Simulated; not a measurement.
# NaH: band edges against volume, part 2 of 3

How does the volume move the gap of NaH? The cell was relaxed beforehand at this level; its volume lies 5.3 % under that of the starting entry.

DFT PBEsol, scalar-relativistic, plane waves, PAW.

So far, gap on the ground-state mesh (eV): step 2 (tighter thresholds) 3.61; step 3 (another volume, V/V0 1.06) 3.52; step 5 (curvature at the band edges, V/V0 1.06) 3.52.

## Step 7: Bands over the whole zone, band mesh 18×18×18, V/V0 1.03

The input, input.yaml:

```yaml
crystal:
  lattice:
    - [0.0, 2.4194103139, 2.4194103139]
    - [2.4194103139, 0.0, 2.4194103139]
    - [2.4194103139, 2.4194103139, 0.0]
  atoms:
    - { symbol: Na, position: [0.0, 0.0, 0.0] }
    - { symbol: H, position: [0.5, 0.5, 0.5] }
kpoints:
  mp_grid: { grid: [8, 8, 8] }
  band_path:
    path:
      - [[0.0, 0.0, 0.0], [0.5, 0.0, 0.5], [0.625, 0.25, 0.625]]
      - [[0.375, 0.375, 0.75], [0.0, 0.0, 0.0], [0.5, 0.5, 0.5], [0.5, 0.25, 0.75], [0.5, 0.0, 0.5]]
    npoints: 8
hamiltonian:
  xc: pbesol
scf:
  occupations: { method: gaussian, width: 0.01 }
  n_extra_bands: 8
output:
  eigenvalues: true
  boltztrap: { nscf_kmesh: [18, 18, 18] }
checkpoint:
  read: start.run
  write: ck
  compress: false
  write_wavefunctions: false
  write_every: 100000
```

Started as:

```
$ dft run input.yaml --threads 4 --pin off --max-ram 8192MiB --backend cpu --events-out ev --progress --plain --runs-dir out
```

Numbers of over 12 decimals in the logs are rounded to 6 here.

Output:

```text
[...]
Crystal: 2 atoms, lattice volume = 28.324 Å³
Basis set: ecut = 420 eV, 537 PW (Γ)
Bands: 13, of which v1, the nominal top of the filled ones, is band 5 counted from 1 (4 counted from 0)
Symmetry: 48 space group operations
[...]
k-points: 29 of 512
[...]
--- Band table (eV; the first three rows and the last of 29) ---
  k-point 0: bands = [... 1 lower, -21.1887, -21.1887, -21.1887, -2.8759, 11.2104, 16.1710, 16.1710, 16.1710, ... 4 higher]
  k-point 1: bands = [... 1 lower, -21.2028, -21.1904, -21.1904, -2.6065, 10.3001, 13.5825, 15.4000, 15.4000, ... 4 higher]
  k-point 2: bands = [... 1 lower, -21.2366, -21.1944, -21.1944, -1.8389, 7.9203, 12.1560, 14.6255, 14.6255, ... 4 higher]
  k-point 28: bands = [... 1 lower, -21.2472, -21.2472, -21.2230, 0.8250, 6.6186, 6.6186, 9.0361, 17.0445, ... 4 higher]
[key lines of the parts left out:]
SCF converged after 2 iterations
Free energy (F): -1491.908846 eV
Fermi energy:    2.605649 eV
```

Elapsed: 0.92 s, on 4 threads of Arm Neoverse V1, shared host; peak memory 0.27 GiB.

Electronic bands along the path, in eV, zero at the Fermi level of the run; v1 is the highest filled band, c1 the lowest empty one:

```csv
point,v1,c1,c2,c3
Γ,-5.48,8.61,13.56,13.56
halfway,-4.13,5.59,9.55,9.98
X,-1.96,2.62,7.97,8.69
halfway,-1.92,2.79,6.12,8.84
U,-1.90,3.31,4.37,9.29
jump to K,-1.90,3.31,4.37,9.29
halfway,-3.97,5.08,7.03,12.06
Γ,-5.48,8.61,13.56,13.56
halfway,-4.45,5.32,9.55,12.02
L,-2.68,1.78,8.82,11.41
halfway,-2.29,2.56,5.83,9.05
W,-1.78,4.01,4.01,6.43
halfway,-1.87,2.97,5.78,7.18
X,-1.96,2.62,7.97,8.69
```

The electronic bands as a text plot (rows in eV, shown from -5.5 to 6.4 only):

```
    6.2 |              +         ++                       +   +
    5.7 |     ++        +     ++                      +      +
    5.2 |                       +           +          +
    4.7 |       ++       +  ++                          +   +
    4.2 |                 +   ++             ++          +++
    3.7 |         +        +++                           + +
    3.2 |                ++                            ++   ++
    2.7 |          ++++++                      +      +       +++
    2.2 |                                       +   ++
    1.7 |                                        +++
    1.2 |
    0.7 |
    0.2 |
   -0.3 |
   -0.8 |
   -1.3 |
   -1.8 |            ******                             *********
   -2.3 |          **      *                         ***
   -2.8 |         *         **                  *****
   -3.2 |       **            **               *
   -3.7 |                       *            **
   -4.2 |     **                            *
   -4.7 |    *                   **        *
   -5.2 |****                      ********
         Γ           X  U|K            Γ         L        W     X
```

The path shows an indirect gap of 3.56 eV (valence top at W, conduction bottom at L). The least direct gap is 4.46 eV.

## Step 8: Effective masses, V/V0 1.03

input.yaml, the sections that differ from step 7:

```yaml
kpoints:
  mp_grid: { grid: [8, 8, 8] }
output:
  eigenvalues: true
  eigenstates:
    kpoints:
      - [0.0, 0.0, -0.5]
      - [0.0, 0.003080489, -0.496919511]
      - [0.003080489, 0.0, -0.496919511]
      - [0.003080489, 0.003080489, -0.5]
      - [0.002178235, 0.002178235, -0.495643531]
      - [-0.002178235, 0.002178235, -0.5]
      - [0.002178235, 0.004356469, -0.497821765]
      - [-0.002178235, 0.0, -0.497821765]
      [... 151 more points cut here ...]
# crystal, hamiltonian, scf, checkpoint: as in step 7
```

Output:

```text
[...]
Crystal: 2 atoms, lattice volume = 28.324 Å³
Basis set: ecut = 420 eV, 537 PW (Γ)
Bands: 13, of which v1, the nominal top of the filled ones, is band 5 counted from 1 (4 counted from 0)
Symmetry: 48 space group operations
[...]
k-points: 29 of 512
[...]
--- Band table (eV; the first three rows and the last of 29) ---
  k-point 0: bands = [... 1 lower, -21.1887, -21.1887, -21.1887, -2.8759, 11.2104, 16.1710, 16.1710, 16.1710, ... 4 higher]
  k-point 1: bands = [... 1 lower, -21.2028, -21.1904, -21.1904, -2.6065, 10.3001, 13.5825, 15.4000, 15.4000, ... 4 higher]
  k-point 2: bands = [... 1 lower, -21.2366, -21.1944, -21.1944, -1.8389, 7.9203, 12.1560, 14.6255, 14.6255, ... 4 higher]
  k-point 28: bands = [... 1 lower, -21.2472, -21.2472, -21.2230, 0.8250, 6.6186, 6.6186, 9.0361, 17.0445, ... 4 higher]
[key lines of the parts left out:]
SCF converged after 2 iterations
Free energy (F): -1491.908846 eV
Fermi energy:    2.605649 eV
```

Run time: 0.71 s. Hardware: 4 threads; peak memory 0.26 GiB.

At V/V0 = 1.03 the gap is 3.56 eV, from W to L, against 3.52 eV (W to L) at 1.06.

## Step 9: Another volume, V/V0 0.97

The next volume of the series.

The cell differs from the one that the last finished run ended in (a 3.422 → 3.354 Å, b 3.422 → 3.354 Å, c 3.422 → 3.354 Å).

The input, input.yaml:

```yaml
crystal:
  lattice:
    - [0.0, 2.3714885432, 2.3714885432]
    - [2.3714885432, 0.0, 2.3714885432]
    - [2.3714885432, 2.3714885432, 0.0]
  atoms:
    - { symbol: Na, position: [0.0, 0.0, 0.0] }
    - { symbol: H, position: [0.5, 0.5, 0.5] }
kpoints:
  mp_grid: { grid: [8, 8, 8] }
hamiltonian:
  xc: pbesol
scf:
  occupations: { method: gaussian, width: 0.02 }
output:
  forces: true
  stress: true
  eigenvalues: true
```

Output:

```text
[...]
Crystal: 2 atoms, lattice volume = 26.674 Å³
Basis set: ecut = 420 eV, 531 PW (Γ), exchange–correlation on 48×48×48 points (8 copies of the dense FFT grid, shifted against one another)
Bands: 9, of which v1, the nominal top of the filled ones, is band 5 counted from 1 (4 counted from 0)
Symmetry: 48 space group operations
[...]
k-points: 29 of 512
[...]
Free energy (F): -1491.908632 eV
[...]
Internal energy: -1491.908632 eV  (E = F + TS)
E sigma→0 (E₀):  -1491.908632 eV
Fermi energy:    2.967695 eV
[...]
--- Stress (GPa, compression-positive) ---
        0.778401      -0.000000      -0.000000
       -0.000000       0.778401      -0.000000
       -0.000000      -0.000000       0.778401
  P = ⅓ Tr σ = 0.7784 GPa (7.784 kbar)
--- Band table (eV; the first three rows and the last of 29) ---
[...]
[key lines of the parts left out:]
SCF converged after 6 iterations
```

Wall time 0.32 s (4 threads); peak memory 0.25 GiB.

The run ends at a pressure of 0.78 GPa.

## Step 10: Band mesh and path, band mesh 18×18×18, V/V0 0.97

input.yaml, the sections that differ from step 9:

```yaml
kpoints:
  mp_grid: { grid: [8, 8, 8] }
  band_path:
    path:
      - [[0.0, 0.0, 0.0], [0.5, 0.0, 0.5], [0.625, 0.25, 0.625]]
      - [[0.375, 0.375, 0.75], [0.0, 0.0, 0.0], [0.5, 0.5, 0.5], [0.5, 0.25, 0.75], [0.5, 0.0, 0.5]]
    npoints: 8
scf:
  occupations: { method: gaussian, width: 0.01 }
  n_extra_bands: 8
output:
  eigenvalues: true
  boltztrap: { nscf_kmesh: [18, 18, 18] }
checkpoint:
  read: start.run
  write: ck
  compress: false
  write_wavefunctions: false
  write_every: 100000
# crystal, hamiltonian: as in step 9
```

Output:

```text
[...]
Crystal: 2 atoms, lattice volume = 26.674 Å³
Basis set: ecut = 420 eV, 531 PW (Γ)
Bands: 13, of which v1, the nominal top of the filled ones, is band 5 counted from 1 (4 counted from 0)
Symmetry: 48 space group operations
[...]
k-points: 29 of 512
[...]
--- Band table (eV; the first three rows and the last of 29) ---
  k-point 0: bands = [... 1 lower, -20.7749, -20.7749, -20.7749, -2.7342, 12.0632, 16.9306, 16.9306, 16.9306, ... 4 higher]
  k-point 1: bands = [... 1 lower, -20.7923, -20.7769, -20.7769, -2.4512, 11.0672, 14.3042, 16.1734, 16.1734, ... 4 higher]
  k-point 2: bands = [... 1 lower, -20.8338, -20.7818, -20.7818, -1.6453, 8.5116, 12.8877, 15.3649, 15.3649, ... 4 higher]
  k-point 28: bands = [... 1 lower, -20.8462, -20.8462, -20.8167, 1.1405, 7.0866, 7.0866, 9.7049, 18.0801, ... 4 higher]
[key lines of the parts left out:]
SCF converged after 2 iterations
Free energy (F): -1491.908627 eV
Fermi energy:    2.967708 eV
```

Wall time 0.89 s (4 threads); peak memory 0.26 GiB.

## Step 11: Curvature at the band edges, V/V0 0.97

input.yaml, the sections that differ from step 10:

```yaml
kpoints:
  mp_grid: { grid: [8, 8, 8] }
output:
  eigenvalues: true
  eigenstates:
    kpoints:
      - [0.0, 0.0, -0.5]
      - [0.0, 0.003019473, -0.496980527]
      - [0.003019473, 0.0, -0.496980527]
      - [0.003019473, 0.003019473, -0.5]
      - [0.00213509, 0.00213509, -0.49572982]
      - [-0.00213509, 0.00213509, -0.5]
      - [0.00213509, 0.00427018, -0.49786491]
      - [-0.00213509, 0.0, -0.49786491]
      [... 204 more points cut here ...]
# crystal, hamiltonian, scf, checkpoint: as in step 10
```

Output:

```text
[...]
Crystal: 2 atoms, lattice volume = 26.674 Å³
Basis set: ecut = 420 eV, 531 PW (Γ)
Bands: 13, of which v1, the nominal top of the filled ones, is band 5 counted from 1 (4 counted from 0)
Symmetry: 48 space group operations
[...]
k-points: 29 of 512
[...]
--- Band table (eV; the first three rows and the last of 29) ---
  k-point 0: bands = [... 1 lower, -20.7749, -20.7749, -20.7749, -2.7342, 12.0632, 16.9306, 16.9306, 16.9306, ... 4 higher]
  k-point 1: bands = [... 1 lower, -20.7923, -20.7769, -20.7769, -2.4512, 11.0672, 14.3042, 16.1734, 16.1734, ... 4 higher]
  k-point 2: bands = [... 1 lower, -20.8338, -20.7818, -20.7818, -1.6453, 8.5116, 12.8877, 15.3649, 15.3649, ... 4 higher]
  k-point 28: bands = [... 1 lower, -20.8462, -20.8462, -20.8167, 1.1405, 7.0866, 7.0866, 9.7049, 18.0801, ... 4 higher]
[key lines of the parts left out:]
SCF converged after 2 iterations
Free energy (F): -1491.908627 eV
Fermi energy:    2.967708 eV
```

Run time: 0.81 s. Hardware: 4 threads; peak memory 0.27 GiB; 2.5 s of CPU time.

At V/V0 = 0.97 the gap is 3.65 eV, from W to L, against 3.56 eV (W to L) at 1.03.

## Step 12: Another volume, V/V0 0.94

The next volume of the series.

The cell differs from the one that the last finished run ended in (a 3.354 → 3.319 Å, b 3.354 → 3.319 Å, c 3.354 → 3.319 Å).

The input, input.yaml:

```yaml
crystal:
  lattice:
    - [0.0, 2.346783741, 2.346783741]
    - [2.346783741, 0.0, 2.346783741]
    - [2.346783741, 2.346783741, 0.0]
  atoms:
    - { symbol: Na, position: [0.0, 0.0, 0.0] }
    - { symbol: H, position: [0.5, 0.5, 0.5] }
kpoints:
  mp_grid: { grid: [8, 8, 8] }
hamiltonian:
  xc: pbesol
scf:
  occupations: { method: gaussian, width: 0.02 }
output:
  forces: true
  stress: true
  eigenvalues: true
```

Output:

```text
[...]
Crystal: 2 atoms, lattice volume = 25.849 Å³
Basis set: ecut = 420 eV, 531 PW (Γ), exchange–correlation on 48×48×48 points (8 copies of the dense FFT grid, shifted against one another)
Bands: 9, of which v1, the nominal top of the filled ones, is band 5 counted from 1 (4 counted from 0)
Symmetry: 48 space group operations
[...]
k-points: 29 of 512
[...]
Free energy (F): -1491.902352 eV
[...]
Internal energy: -1491.902352 eV  (E = F + TS)
E sigma→0 (E₀):  -1491.902352 eV
Fermi energy:    3.166382 eV
[...]
--- Stress (GPa, compression-positive) ---
        1.672709       0.000000      -0.000000
        0.000000       1.672709       0.000000
        0.000000      -0.000000       1.672709
  P = ⅓ Tr σ = 1.6727 GPa (16.727 kbar)
--- Band table (eV; the first three rows and the last of 29) ---
[...]
[key lines of the parts left out:]
SCF converged after 6 iterations
```

Wall time 0.33 s (4 threads); peak memory 0.25 GiB; 0.79 s of CPU time.

The run ends at a pressure of 1.67 GPa.

## Step 13: Band mesh and path, band mesh 18×18×18, V/V0 0.94

input.yaml, the sections that differ from step 12:

```yaml
kpoints:
  mp_grid: { grid: [8, 8, 8] }
  band_path:
    path:
      - [[0.0, 0.0, 0.0], [0.5, 0.0, 0.5], [0.625, 0.25, 0.625]]
      - [[0.375, 0.375, 0.75], [0.0, 0.0, 0.0], [0.5, 0.5, 0.5], [0.5, 0.25, 0.75], [0.5, 0.0, 0.5]]
    npoints: 8
scf:
  occupations: { method: gaussian, width: 0.01 }
  n_extra_bands: 8
output:
  eigenvalues: true
  boltztrap: { nscf_kmesh: [18, 18, 18] }
checkpoint:
  read: start.run
  write: ck
  compress: false
  write_wavefunctions: false
  write_every: 100000
# crystal, hamiltonian: as in step 12
```

Output:

```text
[...]
Crystal: 2 atoms, lattice volume = 25.849 Å³
Basis set: ecut = 420 eV, 531 PW (Γ)
Bands: 13, of which v1, the nominal top of the filled ones, is band 5 counted from 1 (4 counted from 0)
Symmetry: 48 space group operations
[...]
k-points: 29 of 512
[...]
--- Band table (eV; the first three rows and the last of 29) ---
  k-point 0: bands = [... 1 lower, -20.5521, -20.5521, -20.5521, -2.6532, 12.5282, 17.3413, 17.3413, 17.3413, ... 4 higher]
  k-point 1: bands = [... 1 lower, -20.5715, -20.5543, -20.5543, -2.3627, 11.4840, 14.6961, 16.5916, 16.5916, ... 4 higher]
  k-point 2: bands = [... 1 lower, -20.6177, -20.5597, -20.5597, -1.5361, 8.8325, 13.2861, 15.7650, 15.7650, ... 4 higher]
  k-point 28: bands = [... 1 lower, -20.6311, -20.6311, -20.5984, 1.3141, 7.3429, 7.3429, 10.0692, 18.6439, ... 4 higher]
[key lines of the parts left out:]
SCF converged after 2 iterations
Free energy (F): -1491.902347 eV
Fermi energy:    3.166383 eV
```

Elapsed: 0.89 s, on 4 threads; peak memory 0.26 GiB.

## Step 14: Effective masses, V/V0 0.94

input.yaml, the sections that differ from step 13:

```yaml
kpoints:
  mp_grid: { grid: [8, 8, 8] }
output:
  eigenvalues: true
  eigenstates:
    kpoints:
      - [0.0, 0.0, -0.5]
      - [0.0, 0.002988018, -0.497011982]
      - [0.002988018, 0.0, -0.497011982]
      - [0.002988018, 0.002988018, -0.5]
      - [0.002112848, 0.002112848, -0.495774305]
      - [-0.002112848, 0.002112848, -0.5]
      - [0.002112848, 0.004225695, -0.497887152]
      - [-0.002112848, 0.0, -0.497887152]
      [... 204 more points cut here ...]
# crystal, hamiltonian, scf, checkpoint: as in step 13
```

Output:

```text
[...]
Crystal: 2 atoms, lattice volume = 25.849 Å³
Basis set: ecut = 420 eV, 531 PW (Γ)
Bands: 13, of which v1, the nominal top of the filled ones, is band 5 counted from 1 (4 counted from 0)
Symmetry: 48 space group operations
[...]
k-points: 29 of 512
[...]
--- Band table (eV; the first three rows and the last of 29) ---
  k-point 0: bands = [... 1 lower, -20.5521, -20.5521, -20.5521, -2.6532, 12.5282, 17.3413, 17.3413, 17.3413, ... 4 higher]
  k-point 1: bands = [... 1 lower, -20.5715, -20.5543, -20.5543, -2.3627, 11.4840, 14.6961, 16.5916, 16.5916, ... 4 higher]
  k-point 2: bands = [... 1 lower, -20.6177, -20.5597, -20.5597, -1.5361, 8.8325, 13.2861, 15.7650, 15.7650, ... 4 higher]
  k-point 28: bands = [... 1 lower, -20.6311, -20.6311, -20.5984, 1.3141, 7.3429, 7.3429, 10.0692, 18.6439, ... 4 higher]
[key lines of the parts left out:]
SCF converged after 2 iterations
Free energy (F): -1491.902347 eV
Fermi energy:    3.166383 eV
```

Elapsed: 0.8 s, on 4 threads; peak memory 0.26 GiB.

Principal masses from central differences at 0.008 and 0.03 1/Å; none where several bands meet, where no mass tensor could be fitted or where the gap at the point is too small for a parabola; further search points (duplicates, points on the flank of a listed extremum, points without a mass tensor) are left out. Band extrema:

```csv
band,point,k1,k2,k3,valleys in the zone,degeneracy,E - E_VBM (eV),direct gap there (eV),m1 (m_e),m2 (m_e),m3 (m_e),DOS mass of one valley (m_e),conductivity mass (m_e),non-parabolicity (1/eV)
conduction,L,0,0,-0.5,4,1,3.705,4.645,0.22,0.998,0.998,0.603,0.458,-
conduction,X,0,-0.5,-0.5,3,1,4.582,4.785,0.325,1.19,1.19,0.774,0.632,-
valence,W,0.25,-0.5,-0.25,6,1,0,6.029,1.1,1.1,3.48,1.62,1.43,-
```

At V/V0 = 0.94 the gap is 3.70 eV, from W to L, against 3.65 eV (W to L) at 0.97.

## Step 15: Another volume, V/V0 0.9

The next volume of the series.

The cell differs from the one that the last finished run ended in (a 3.319 → 3.271 Å, b 3.319 → 3.271 Å, c 3.319 → 3.271 Å).

The input, input.yaml:

```yaml
crystal:
  lattice:
    - [0.0, 2.313012373, 2.313012373]
    - [2.313012373, 0.0, 2.313012373]
    - [2.313012373, 2.313012373, 0.0]
  atoms:
    - { symbol: Na, position: [0.0, 0.0, 0.0] }
    - { symbol: H, position: [0.5, 0.5, 0.5] }
kpoints:
  mp_grid: { grid: [8, 8, 8] }
hamiltonian:
  xc: pbesol
scf:
  occupations: { method: gaussian, width: 0.02 }
output:
  forces: true
  stress: true
  eigenvalues: true
```

Output:

```text
[...]
Crystal: 2 atoms, lattice volume = 24.749 Å³
Basis set: ecut = 420 eV, 531 PW (Γ), exchange–correlation on 48×48×48 points (8 copies of the dense FFT grid, shifted against one another)
Bands: 9, of which v1, the nominal top of the filled ones, is band 5 counted from 1 (4 counted from 0)
Symmetry: 48 space group operations
[...]
k-points: 29 of 512
[...]
Free energy (F): -1491.886189 eV
[...]
Internal energy: -1491.886189 eV  (E = F + TS)
E sigma→0 (E₀):  -1491.886189 eV
Fermi energy:    3.452485 eV
[...]
--- Stress (GPa, compression-positive) ---
        3.084241      -0.000000       0.000000
        0.000000       3.084241       0.000000
        0.000000       0.000000       3.084241
  P = ⅓ Tr σ = 3.0842 GPa (30.842 kbar)
--- Band table (eV; the first three rows and the last of 29) ---
[...]
[key lines of the parts left out:]
SCF converged after 6 iterations
```

Run time: 0.33 s. Hardware: 4 threads; peak memory 0.25 GiB.

The run ends at a pressure of 3.08 GPa.

[end of part 2 of 3]

[Launcher and loader lines and one remark on files are left out of these logs.]

[Logs are printed without paths, hosts, clocks, repeated set-up lines and the standing remarks that a program may print on its own settings, such as how far it seeks lower states.]

[Hosts, paths, dates, database ids (printed as entryN), source tags and the programs' standing remarks are cut or masked in the printed files.]
